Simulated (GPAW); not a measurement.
BiSI (Pnma), treated twice.

The database entry behind the starting cell differs from later determinations by our own check (about 0.6 % short), so it need not match the best structure at ambient conditions.

```
Bi S I
1.0
     8.46000    0.00000    0.00000
     0.00000    4.14000    0.00000
     0.00000    0.00000   10.15000
Bi S I
4 4 4
Direct
  0.13000 0.25000 0.87300
  0.87000 0.75000 0.12700
  0.63000 0.25000 0.62700
  0.37000 0.75000 0.37300
  0.82500 0.25000 0.96000
  0.17500 0.75000 0.04000
  0.32500 0.25000 0.54000
  0.67500 0.75000 0.46000
  0.48000 0.25000 0.18000
  0.52000 0.75000 0.82000
  0.98000 0.25000 0.32000
  0.02000 0.75000 0.68000
```

The cell and positions come from the Crystallography Open Database and are kept as given unless a step says otherwise. Spin-orbit coupling is left out unless a run names it.

The first (GPAW, G0W0 on LDA, PAW, 2×4×2 mesh, 423 bands, screening to 65 eV, Godby-Needs plasmon pole) moved the gap on the mesh from 1.28 eV to 1.81 eV.

Q: What gap does the second give (GPAW, G0W0 on LDA, PAW, 2×4×2 mesh, 423 bands, screening to 65 eV, full frequency, Hilbert transform)?

1.81 eV, that is −0.003 eV from the first. These two treatments agree here; that need not hold for other pole counts or grids.

These stock PAW sets were not made for GW; the filled d or f shell of I lies in the frozen core, which bears on start and correction.

In the G0W0 run levels were corrected at 2 k points alone, so a gap called «on the mesh» is the least over those, and an edge elsewhere would be missed.

Wall times in the study that this comes from, which may hold more runs than are used here (GPAW, LDA, BiSI, 12 atoms, cutoff 450 eV), all on 8 MPI ranks of Arm Neoverse V1, shared host:

| run | k-mesh | bands | screening cutoff | frequencies | wall time |
| --- | --- | --- | --- | --- | --- |
| SCF | 4×6×4 | – | – | – | 3.2 min |
| states at fixed density | 2×4×2 | 433 | – | – | 11 min |
| G0W0 | 2×4×2 | 423 | 65 eV | plasmon pole | 13 min |
| G0W0 | 2×4×2 | 423 | 65 eV | full frequency | 22 min |

Each time is that of one step. Some steps read the files of earlier runs, which need not all be listed here.

[Paths, hosts, dates, memory and timing lines, banners, echoed tables and standing remarks are left out of the program output.]

[Logs are printed without paths, hosts, clocks, repeated set-up lines and the standing remarks that a program may print on its own settings, such as how far it seeks lower states.]

[Runs of the session that timed out or met a known fault of the program may be left out.]

[Hosts, paths, dates, database ids (printed as entryN), source tags and the programs' standing remarks are cut or masked in the printed files.]
